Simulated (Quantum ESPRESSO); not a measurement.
# Collinear magnetic orders of CeAl with Quantum ESPRESSO

Does CeAl prefer parallel or opposed moments, or none?

Program: Quantum ESPRESSO 7.5. Level of theory: PBE; plane waves with SSSP 1.3 efficiency PBE potentials, no spin-orbit coupling. Results are calculated unless marked as measured.

## Step 1: The starting structure

The structure is cubic, space group Pm-3m (No. 221). Conventional cell: a = 3.673 Å, b = 3.673 Å, c = 3.673 Å, α = 90.00°, β = 90.00°, γ = 90.00°. Nearest to Ce lie 8 Al at 3.18 Å. Al has 8 Ce at 3.18 Å nearest. Farther neighbours are not listed.

The cell comes from Materials Project 2023-11-01, a database of computed structures, and need not be the stable phase.

The settings of this session are cheaper than careful work needs (see the inputs), so it shows what such settings give, not the properties of the crystal.

## Step 2: Run 1 (ferro +)

The signs are those of the starting moments on the seeded atoms, the atoms that are given a moment.

ASE passes magmoms on as starting_magnetization. pw.x reads values of 1 or more as Bohr magnetons; where all are smaller, it reads them as fractions of the valence charge.

Input file pw.py:

```python
from ase import Atoms
from ase.calculators.espresso import Espresso, EspressoProfile

atoms = Atoms(['Ce', 'Al'],
    cell=[[3.673359, 0.0, 0.0],
         [0.0, 3.673359, 0.0],
         [0.0, 0.0, 3.673359]],
    scaled_positions=[[0.5, 0.5, 0.5],
         [0.0, 0.0, 0.0]],
    pbc=True,
    magmoms=[1.0, 0.0])
input_data = {
    'control': {'calculation': 'scf', 'prefix': 'pwscf', 'outdir': './tmp', 'disk_io': 'nowf'},
    'system': {'ecutwfc': 50.0, 'ecutrho': 400.0, 'nbnd': 11, 'occupations': 'smearing', 'smearing': 'fd', 'degauss': 0.00367493, 'nspin': 2},
    'electrons': {'conv_thr': 2e-06, 'electron_maxstep': 150, 'mixing_beta': 0.3},
}
atoms.calc = Espresso(
    profile=EspressoProfile(command='mpirun -n 2 pw.x -nk 2', pseudo_dir='pseudo'),
    pseudopotentials={'Ce': 'Ce.paw.z_12.atompaw.wentzcovitch.v1.2.upf', 'Al': 'Al.pbe-n-kjpaw_psl.1.0.0.UPF'},
    input_data=input_data,
    kpts=(8, 8, 8),
    koffset=(0, 0, 0))
atoms.get_potential_energy()
energy = atoms.calc.results['free_energy']
print(f'free energy: {energy:.6f} eV')
print('site moments (muB):', atoms.get_magnetic_moments().round(3))
```

On the command line:

```
$ OMP_NUM_THREADS=1 python3 pw.py > pw.log
```

The program printed:

```text
free energy: -7096.459744 eV
site moments (muB): [0.722 0.033]

--- espresso.pwo ---
Program PWSCF v.7.5 starts

Warning: card &CELL ignored
Warning: card &FCP ignored
Warning: card &RISM ignored

     file Ce.paw.z_12.atompaw.wentzcovitch.v1.2.upf: wavefunction(s)  6S 0P 5D 0D 4F 0F renormalized
     file Al.pbe-n-kjpaw_psl.1.0.0.UPF: wavefunction(s)  3S 3P renormalized
     Message from routine setup:
     using ibrav=0 with symmetry is DISCOURAGED, use correct ibrav instead

     K-points division:     npool     =       2
     Subspace diagonalization in iterative solution of the eigenvalue problem:

     G-vector sticks info
     --------------------
     sticks:   dense  smooth     PW     G-vecs:    dense   smooth      PW
     Sum        1541     769    241                45145    15967    2777

     Using Slab Decomposition

     bravais-lattice index     =            0
     lattice parameter (alat)  =       6.9416  a.u.
     unit-cell volume          =     334.4928 (a.u.)^3
     number of atoms/cell      =            2
     number of atomic types    =            2
     number of electrons       =        15.00
     number of Kohn-Sham states=           11
     kinetic-energy cutoff     =      50.0000  Ry
     charge density cutoff     =     400.0000  Ry
     scf convergence threshold =      2.0E-06
     mixing beta               =       0.3000
     number of iterations used =            8  plain     mixing
     Exchange-correlation= SLA  PW   PBX  PBC
                           (   1   4   3   4   0   0   0)

     celldm(1)=   6.941642  celldm(2)=   0.000000  celldm(3)=   0.000000
     celldm(4)=   0.000000  celldm(5)=   0.000000  celldm(6)=   0.000000

     crystal axes: (cart. coord. in units of alat)
               a(1) = (   1.000000   0.000000   0.000000 )
               a(2) = (   0.000000   1.000000   0.000000 )
               a(3) = (   0.000000   0.000000   1.000000 )

     reciprocal axes: (cart. coord. in units 2 pi/alat)
               b(1) = (  1.000000  0.000000  0.000000 )
               b(2) = (  0.000000  1.000000  0.000000 )
               b(3) = (  0.000000  0.000000  1.000000 )

     PseudoPot. # 1 for Ce read from file:
     Ce.paw.z_12.atompaw.wentzcovitch.v1.2.upf
     Pseudo is Projector augmented-wave + core cor, Zval = 12.0
     Generated using ATOMPAW code
     Shape of augmentation charge: BESSEL
     Using radial grid of 1102 points,  8 beta functions with:
                l(1) =   0
                l(2) =   0
                l(3) =   1
                l(4) =   1
                l(5) =   2
                l(6) =   2
                l(7) =   3
                l(8) =   3
     Q(r) pseudized with 0 coefficients

     PseudoPot. # 2 for Al read from file:
     Al.pbe-n-kjpaw_psl.1.0.0.UPF
     Pseudo is Projector augmented-wave + core cor, Zval =  3.0
     Generated using "atomic" code by A. Dal Corso  v.5.1
     Shape of augmentation charge: PSQ
     Using radial grid of 1135 points,  6 beta functions with:
                l(1) =   0
                l(2) =   0
                l(3) =   1
                l(4) =   1
                l(5) =   2
                l(6) =   2
     Q(r) pseudized with 0 coefficients

     atomic species   valence    mass     pseudopotential
     Ce               12.00   140.11600     Ce( 1.00)
     Al                3.00    26.98154     Al( 1.00)

     Starting magnetic structure
     atomic species   magnetization
     Ce              0.083
     Al              0.000

     48 Sym. Ops., with inversion, found

   Cartesian axes

     site n.     atom                  positions (alat units)
         1        Ce     tau(   1) = (   0.5000000   0.5000000   0.5000000  )
         2        Al     tau(   2) = (   0.0000000   0.0000000   0.0000000  )

     number of k points=    35  Fermi-Dirac smearing, width (Ry)=  0.0037
                       cart. coord. in units 2pi/alat
        k(    1) = (   0.0000000   0.0000000   0.0000000), wk =   0.0019531
        k(    2) = (   0.0000000   0.0000000   0.1250000), wk =   0.0117188
        k(    3) = (   0.0000000   0.0000000   0.2500000), wk =   0.0117188
        k(    4) = (   0.0000000   0.0000000   0.3750000), wk =   0.0117188
        k(    5) = (   0.0000000   0.0000000  -0.5000000), wk =   0.0058594
        [... 30 further k-points ...]

     Dense  grid:    45145 G-vectors     FFT dimensions: (  45,  45,  45)

     Smooth grid:    15967 G-vectors     FFT dimensions: (  32,  32,  32)

     Generating pointlists ...
     new r_m :   0.3572 (alat units)  2.4798 (a.u.) for type    1
     new r_m :   0.3572 (alat units)  2.4798 (a.u.) for type    2

     Initial potential from superposition of free atoms

     starting charge      14.9907, renormalised to      15.0000
     Starting wfcs are   36 randomized atomic wfcs
     Checking if some PAW data can be deallocated...

     Self-consistent Calculation

     iteration #  1     ecut=    50.00 Ry     beta= 0.30
     Davidson diagonalization with overlap
     ethr =  1.00E-02,  avg # of iterations =  1.2

     Threshold (ethr) on eigenvalues was too large:
     Diagonalizing with lowered threshold

     Davidson diagonalization with overlap
     ethr =  9.75E-05,  avg # of iterations =  5.2

     total energy              =    -521.58439187 Ry
     estimated scf accuracy    <       0.01518180 Ry

     total magnetization       =     0.87 Bohr mag/cell
     absolute magnetization    =     0.88 Bohr mag/cell

     iteration #  2     ecut=    50.00 Ry     beta= 0.30
     Davidson diagonalization with overlap
     ethr =  1.01E-04,  avg # of iterations =  2.2

     total energy              =    -521.58088401 Ry
     estimated scf accuracy    <       0.01099877 Ry

     total magnetization       =     0.83 Bohr mag/cell
     absolute magnetization    =     0.83 Bohr mag/cell

     iteration #  3     ecut=    50.00 Ry     beta= 0.30
     Davidson diagonalization with overlap
     ethr =  7.33E-05,  avg # of iterations =  1.0

     total energy              =    -521.57905975 Ry
     estimated scf accuracy    <       0.00321188 Ry

     total magnetization       =     0.86 Bohr mag/cell
     absolute magnetization    =     0.86 Bohr mag/cell

     [... further iterations left out ...]

     iteration # 12     ecut=    50.00 Ry     beta= 0.30
     Davidson diagonalization with overlap
     c_bands:  2 eigenvalues not converged
     c_bands:  1 eigenvalues not converged
     c_bands:  2 eigenvalues not converged
     c_bands:  1 eigenvalues not converged
     c_bands:  1 eigenvalues not converged
     c_bands:  4 eigenvalues not converged
     c_bands:  1 eigenvalues not converged
     c_bands:  1 eigenvalues not converged
     c_bands:  1 eigenvalues not converged
     c_bands:  1 eigenvalues not converged
     ethr =  1.93E-08,  avg # of iterations = 13.9

     negative rho (up, down):  0.000E+00 1.537E-04

     total energy              =    -521.58021909 Ry
     estimated scf accuracy    <       0.00002241 Ry

     total magnetization       =     0.84 Bohr mag/cell
     absolute magnetization    =     0.85 Bohr mag/cell

     iteration # 13     ecut=    50.00 Ry     beta= 0.30
     Davidson diagonalization with overlap
     c_bands:  2 eigenvalues not converged
     ethr =  1.93E-08,  avg # of iterations =  7.2

     negative rho (up, down):  0.000E+00 1.616E-04

     total energy              =    -521.58022238 Ry
     estimated scf accuracy    <       0.00006473 Ry

     total magnetization       =     0.84 Bohr mag/cell
     absolute magnetization    =     0.85 Bohr mag/cell

     iteration # 14     ecut=    50.00 Ry     beta= 0.30
     Davidson diagonalization with overlap
     c_bands:  2 eigenvalues not converged
     ethr =  1.93E-08,  avg # of iterations =  2.2

     negative rho (up, down):  0.000E+00 1.876E-04

     total energy              =    -521.58020876 Ry
     estimated scf accuracy    <       0.00006453 Ry

     total magnetization       =     0.84 Bohr mag/cell
     absolute magnetization    =     0.85 Bohr mag/cell

     iteration # 15     ecut=    50.00 Ry     beta= 0.30
     Davidson diagonalization with overlap
     c_bands:  2 eigenvalues not converged
     ethr =  1.93E-08,  avg # of iterations =  9.0

     negative rho (up, down):  0.000E+00 1.806E-04

     Magnetic moment per site  (integrated on atomic sphere of radius R)
     atom   1 (R=0.357)  charge=  9.5897  magn=  0.7221
     atom   2 (R=0.357)  charge=  2.2043  magn=  0.0334

     End of self-consistent calculation

     [... lines left out ...]
     the Fermi energy is    10.9152 ev

!    total energy              =    -521.58021651 Ry
     total all-electron energy =      -967.722998 Ry
     estimated scf accuracy    <       0.00000162 Ry
     smearing contrib. (-TS)   =      -0.00392736 Ry
     internal energy E=F+TS    =    -521.57628915 Ry

     The total energy is F=E-TS. E is the sum of the following terms:
     one-electron contribution =      -7.44966130 Ry
     hartree contribution      =      12.62300303 Ry
     xc contribution           =     -16.33869061 Ry
     ewald contribution        =     -70.85439887 Ry
     one-center paw contrib.   =    -439.55654141 Ry

     total magnetization       =     0.85 Bohr mag/cell
     absolute magnetization    =     0.85 Bohr mag/cell

     convergence has been achieved in  15 iterations

=------------------------------------------------------------------------------=
   JOB DONE.
=------------------------------------------------------------------------------=
```

Run time: 66 s. Hardware: 2 MPI ranks of Arm Neoverse V1, shared host; peak memory 0.65 GiB.

Spin moment in the atom's sphere by atom:

| atom | spin moment in the atom's sphere (μB) |
| --- | --- |
| Ce1 | 0.722 |
| Al2 | 0.033 |

Numbers from this step:

```yaml
smearing_term_ts: 0.05343 eV
magnetization: 0.847 μB
absolute_magnetization: 0.849 μB
final_state: ferromagnetic
```

(Continued in part 2 of 2.)

[Logs and program files are shortened in this print: banners, set-up blocks, solver, clock and traceback lines can be left out without a mark of their own.]

[Logs are printed without paths, hosts, clocks, repeated set-up lines and the standing remarks that a program may print on its own settings, such as how far it seeks lower states.]

[Hosts, paths, dates, database ids (printed as entryN), source tags and the programs' standing remarks are cut or masked in the printed files.]

[Where a cell is said to come from a database of computed structures, the database is the Materials Project.]
